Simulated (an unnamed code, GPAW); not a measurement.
**Accuracy in the optics of TiAg2P2 (model structure)**

Aim: to see which settings the spectrum of TiAg2P2 (model structure) depends on. The cell was made here by substitution or stacking, whether or not such a phase is known. It was built so: All Cu replaced by Ag and Zr replaced by Ti in the P-3m1 structure of ZrCu2P2. The cell is first relaxed with the unnamed code.

Calculated with GPAW 26.7.0; DFT, LDA, plane-wave PAW (GPAW data sets), scalar-relativistic, RPA, optical limit.

Report form: the programs' logs are mostly left out.

## 1. Starting point

The structure is trigonal, space group P-3m1 (No. 164). The conventional cell has a = 3.855 Å, b = 3.855 Å, c = 6.246 Å, α = 90.00°, β = 90.00°, γ = 120.00°. Nearest to Ag lie 4 P at 2.33 to 2.42 Å. Nearest to Ti lie 6 P at 2.73 Å. P has 4 Ag at 2.33 to 2.42 Å and 3 Ti at 2.73 Å nearest. All Cu replaced by Ag and Zr replaced by Ti in the P-3m1 structure of ZrCu2P2. Farther neighbours are not listed.

## 2. Relaxation

The structure was built or cut out here, so it is relaxed before any spectrum is computed.

This step: DFT, LDA, plane-wave PAW, default files, scalar-relativistic, relaxation (unnamed code).

File input.yaml:

```yaml
crystal:
  lattice:
    - [3.85472181, 0.0, 0.0]
    - [-1.92736091, 3.33828702, 0.0]
    - [0.0, 0.0, 6.24587046]
  atoms:
    - { symbol: Ag, position: [0.33333333, 0.66666667, 0.63888812] }
    - { symbol: Ag, position: [0.66666667, 0.33333333, 0.36111188] }
    - { symbol: Ti, position: [0.0, 0.0, 0.0] }
    - { symbol: P, position: [0.33333333, 0.66666667, 0.25217355] }
    - { symbol: P, position: [0.66666667, 0.33333333, 0.74782645] }
kpoints:
  mp_grid: { grid: [7, 7, 4] }
scf:
  occupations: { method: fermi_dirac, width: 0.05 }
hamiltonian:
  xc: lda
output:
  forces: true
  stress: true
relax:
  f_tol: 0.02
  max_steps: 50
  cell: {}
```

Launch:

```
> dft run input.yaml --threads 1 --pin off --max-ram 4096MiB --backend cpu --events-out ev --progress --plain --runs-dir out
```

Elapsed: 33 s, on 1 thread of Arm Neoverse V1, shared host; peak memory 0.38 GiB.

Step by step:

```
step  energy less that of the first step (eV)  largest force component (eV/Å)  pressure (GPa)  volume (Å³)
   1                                   0.0000                          3.1999            6.43        80.37
   2                                  -0.7286                          0.8978            4.67        78.57
   3                                  -0.8848                          0.3161            1.95        79.76
   4                                  -0.9433                          0.2280            0.09        80.89
   5                                  -0.9535                          0.0437           -0.72        81.44
   6                                  -0.9554                          0.0140            0.21        80.89
   7                                  -0.9555                          0.0013            0.00        81.02
  8*                                  -0.9559                          0.0013            0.01        81.02
```

Relaxation steps marked * repeat the geometry before them on a plane-wave basis chosen anew for their cell, so energy and pressure can jump there.

The run keeps the 12 symmetry operations that it works with, so distortions that break them were not tested.

```
conventional cell, symmetrised  before  after  change
                         a (Å)   3.855  3.799  -1.4 %
                         b (Å)   3.855  3.799  -1.4 %
                         c (Å)   6.246  6.483  +3.8 %
              volume (Å³/atom)   16.07  16.20  +0.8 %
```

The atoms that moved most (Å, as changes of fractional coordinates times the final cell):

```
atom     dx     dy      dz  length
  P5  0.000  0.000   0.339   0.339
  P4  0.000  0.000  -0.339   0.339
 Ag2  0.000  0.000   0.047   0.047
 Ag1  0.000  0.000  -0.047   0.047
```

The relaxed structure:

```
Ag Ti P
1.0
     3.79883    0.00000    0.00000
    -1.89942    3.28988    0.00000
     0.00000    0.00000    6.48285
Ag Ti P
2 1 2
Cartesian
  0.0000 2.1933 4.0952
  1.8994 1.0966 2.3877
  0.0000 0.0000 0.0000
  0.0000 2.1933 1.2959
  1.8994 1.0966 5.1869
```

The relaxation ends with a largest force component of 0.0013 eV/Å and a pressure of 0.01 GPa.

## 3. Ground state

The self-consistent density comes first; it also tells whether there is a gap, which decides the occupations and the need for a Drude term.

This step: DFT, LDA, plane-wave PAW (GPAW data sets), scalar-relativistic, ground state (GPAW 26.7.0).

File gs.py:

```python
from ase import Atoms
from ase.dft.bandgap import bandgap
from gpaw import GPAW, PW, FermiDirac

atoms = Atoms(['Ag', 'Ag', 'Ti', 'P', 'P'],
              cell=[[3.79883028, 0.00000000, 0.00000000],
                    [-1.89941514, 3.28988353, 0.00000000],
                    [0.00000000, 0.00000000, 6.48284997]],
              scaled_positions=[[0.33333333, 0.66666667, 0.63169697],
                                [0.66666667, 0.33333333, 0.36830303],
                                [1.00000000, 1.00000000, 0.00000000],
                                [0.33333333, 0.66666667, 0.19990100],
                                [0.66666667, 0.33333333, 0.80009900]],
              pbc=[True, True, True])
atoms.calc = GPAW(mode=PW(500), xc='LDA', kpts={'size': (7, 7, 4), 'gamma': True},
                  occupations=FermiDirac(0.05), maxiter=150, txt='gs.txt')
print('energy (eV)', atoms.get_potential_energy())
print('Fermi level (eV)', atoms.calc.get_fermi_level())
print('valence electrons', atoms.calc.get_number_of_electrons())
print('gap (eV)', bandgap(atoms.calc, output=None)[0])
print('direct gap (eV)', bandgap(atoms.calc, direct=True, output=None)[0])
atoms.calc.write('gs.gpw')
```

Launch:

```
> OMP_NUM_THREADS=1 python gs.py
```

Read-outs, printed or worked out from the files:

| Property | Result |
| --- | --- |
| energy | -28.74 eV |
| Fermi energy | 8.871 eV |
| electrons | 56 |

There are states at the Fermi level within the smearing, so the occupations stay smeared and the carriers get a Drude term.

## 4. Bands for the response

The response needs many more empty bands than the density does.

This step: DFT, LDA, plane-wave PAW (GPAW data sets), scalar-relativistic, bands at fixed density (GPAW 26.7.0).

File nscf.py:

```python
from ase.dft.bandgap import bandgap
from gpaw import GPAW, FermiDirac

calc = GPAW('gs.gpw').fixed_density(kpts={'size': (10, 10, 6), 'gamma': True}, nbands=62, convergence={'bands': 56},
                                    occupations=FermiDirac(0.05), txt='nscf.txt')
print('gap (eV)', bandgap(calc, output=None)[0])
print('direct gap (eV)', bandgap(calc, direct=True, output=None)[0])
print('top band over the Fermi level (eV)', min(calc.get_eigenvalues(kpt=k)[55] for k in range(len(calc.get_ibz_k_points()))) - calc.get_fermi_level())
calc.write('full.gpw', mode='all')
```

Launch:

```
> OMP_NUM_THREADS=1 python nscf.py
```

## 5. Dielectric function, RPA

Local fields let the induced charge screen the field inside the cell, which as a rule lowers ε, most along directions where the density is uneven.

This step: DFT, LDA, plane-wave PAW (GPAW data sets), scalar-relativistic, RPA, optical limit (GPAW 26.7.0).

File df.py:

```python
from gpaw.response.df import DielectricFunction

df = DielectricFunction('full.gpw', frequencies={'type': 'nonlinear', 'domega0': 0.03, 'omega2': 8},
                        ecut=50,
                        eta=0.2,
                        nbands=56,
                        rate=0.03,
                        txt='df.txt')
for direction in ['x', 'z']:
    df.get_dielectric_function(xc='RPA', direction=direction, filename=f'df_{direction}.csv')
```

Launch:

```
> OMP_NUM_THREADS=1 python df.py
```

The Im ε has structure finer than the step of the table below, so its rows give means over 0.5 eV, whole bins alone (the curve runs from 0.305 to 19.0 eV). Peaks (eV: height): E ∥ x 0.85: 35.0; E ∥ z 0.49: 34.2, 3.38: 17.7.

Sum at mesh points, not converged in k. Table of Im ε by photon energy; means over each step:

```
photon energy (eV)  E ∥ x  E ∥ z
               1.0   31.4   19.9
               1.5   25.2   15.3
               2.0   22.6   13.3
               2.5   19.4   11.9
               3.0   15.5   15.2
               3.5   9.77   17.2
               4.0   7.24   13.4
               4.5   6.36   10.3
               5.0   6.22   8.49
               5.5   6.15   7.61
               6.0   5.80   5.68
               6.5   6.10   4.78
               7.0   6.06   4.32
               7.5   5.77   4.11
               8.0   5.20   3.78
               8.5   4.26   3.30
               9.0   3.26   2.82
               9.5   2.78   2.60
              10.0   2.47   2.31
              10.5   2.18   2.17
              11.0   1.96   1.93
              11.5   1.73   1.80
              12.0   1.61   1.79
              12.5   1.51   1.73
              13.0   1.39   1.56
              13.5   1.31   1.40
              14.0   1.17   1.19
              14.5   1.04   1.03
              15.0  0.948  0.971
              15.5  0.901  0.972
              16.0  0.798  0.856
              16.5  0.741  0.796
              17.0  0.705  0.752
              17.5  0.615  0.680
              18.0  0.572  0.640
              18.5  0.545  0.594
```

## 6. Fewer bands

The geometry of step 5 again, with the band count changed.

How many empty bands does the window need?

df.py: that of step 5 with these lines changed.

```diff
@@ -5,6 +5,6 @@
                         eta=0.2,
-                        nbands=56,
+                        nbands=37,
                         rate=0.03,
                         txt='df.txt')
-for direction in ['x', 'z']:
+for direction in ['x']:
     df.get_dielectric_function(xc='RPA', direction=direction, filename=f'df_{direction}.csv')
```

Launch:

```
> OMP_NUM_THREADS=1 python df.py
```

The runs together. Im ε against photon energy; read off at these points:

```
photon energy (eV)  base run  fewer bands
              0.50      24.3         24.2
              0.85      35.0         34.9
              1.00      31.8         31.7
              1.50      24.6         24.6
              2.00      22.6         22.5
              2.50      19.1         19.0
              3.00      15.7         15.7
              3.50      9.55         9.54
              4.00      7.25         7.22
              4.50      6.33         6.30
              5.00      6.15         6.11
              5.50      6.19         6.16
              6.00      5.75         5.71
              6.50      6.14         6.07
              7.00      5.98         5.82
              7.50      5.70         5.41
              8.00      5.20            -
              8.50      4.31            -
              9.00      3.26            -
              9.50      2.79            -
             10.00      2.48            -
             10.50      2.17            -
             11.00      1.97            -
             11.50      1.73            -
             12.00      1.60            -
             12.50      1.51            -
             13.00      1.37            -
             13.50      1.32            -
             14.00      1.16            -
             14.50      1.03            -
             15.00     0.941            -
             15.50     0.907            -
             16.00     0.794            -
             16.50     0.740            -
             17.00     0.715            -
             17.50     0.610            -
             18.00     0.566            -
             18.50     0.544            -
```

The Im ε (base run) has its highest peak at 0.845 eV.

## 7. Broadening, 0.02 eV

The broadening is typed; it stands in for lifetimes and for the finite mesh, and it sets peak heights.

df.py: that of step 6 with these lines changed.

```diff
@@ -4,4 +4,4 @@
                         ecut=50,
-                        eta=0.2,
-                        nbands=37,
+                        eta=0.02,
+                        nbands=56,
                         rate=0.03,
```

Launch:

```
> OMP_NUM_THREADS=1 python df.py
```

The Im ε has structure finer than the step of the table below, so its rows give means over 0.5 eV, whole bins alone (the curve runs from 0.305 to 19.0 eV). Peaks (eV: height): base run 0.85: 35.0; broadening, 0.02 eV 0.40: 49.4, 0.65: 62.0, 0.88: 65.6, 1.28: 39.1, 1.73: 32.9, 2.39: 30.6, 2.78: 27.2.

The runs together. The Im ε by photon energy; means over each step:

```
photon energy (eV)  base run  broadening, 0.02 eV
               1.0      31.4                 38.7
               1.5      25.2                 27.8
               2.0      22.6                 24.3
               2.5      19.4                 21.2
               3.0      15.5                 16.9
               3.5      9.77                 9.14
               4.0      7.24                 6.66
               4.5      6.36                 5.75
               5.0      6.22                 6.09
               5.5      6.15                 6.26
               6.0      5.80                 5.68
               6.5      6.10                 6.47
               7.0      6.06                 6.25
               7.5      5.77                 5.97
               8.0      5.20                 5.40
               8.5      4.26                 4.41
               9.0      3.26                 3.12
               9.5      2.78                 2.68
              10.0      2.47                 2.41
              10.5      2.18                 2.11
              11.0      1.96                 1.90
              11.5      1.73                 1.66
              12.0      1.61                 1.57
              12.5      1.51                 1.49
              13.0      1.39                 1.35
              13.5      1.31                 1.31
              14.0      1.17                 1.15
              14.5      1.04                0.995
              15.0     0.948                0.898
              15.5     0.901                0.915
              16.0     0.798                0.755
              16.5     0.741                0.711
              17.0     0.705                0.712
              17.5     0.615                0.581
              18.0     0.572                0.545
              18.5     0.545                0.533
```

## 8. Local-field cutoff, 20 eV

Local fields come from the short-wavelength part of the response; the cutoff sets how many plane waves describe it.

File df.py:

```python
from gpaw.response.df import DielectricFunction

df = DielectricFunction('full.gpw', frequencies={'type': 'nonlinear', 'domega0': 0.03, 'omega2': 8},
                        ecut=20,
                        eta=0.2,
                        nbands=56,
                        rate=0.03,
                        txt='df.txt')
for direction in ['z']:
    df.get_dielectric_function(xc='RPA', direction=direction, filename=f'df_{direction}.csv')
```

Launch:

```
> OMP_NUM_THREADS=1 python df.py
```

The local-field cutoff is low, so local fields may not be converged.

[end of part 1 of 2]

[Machine, clock and banner lines and Python warnings are left out of the logs.]

[Logs are printed without paths, hosts, clocks, repeated set-up lines and the standing remarks that a program may print on its own settings, such as how far it seeks lower states.]

[Hosts, paths, dates, database ids (printed as entryN), source tags and the programs' standing remarks are cut or masked in the printed files.]
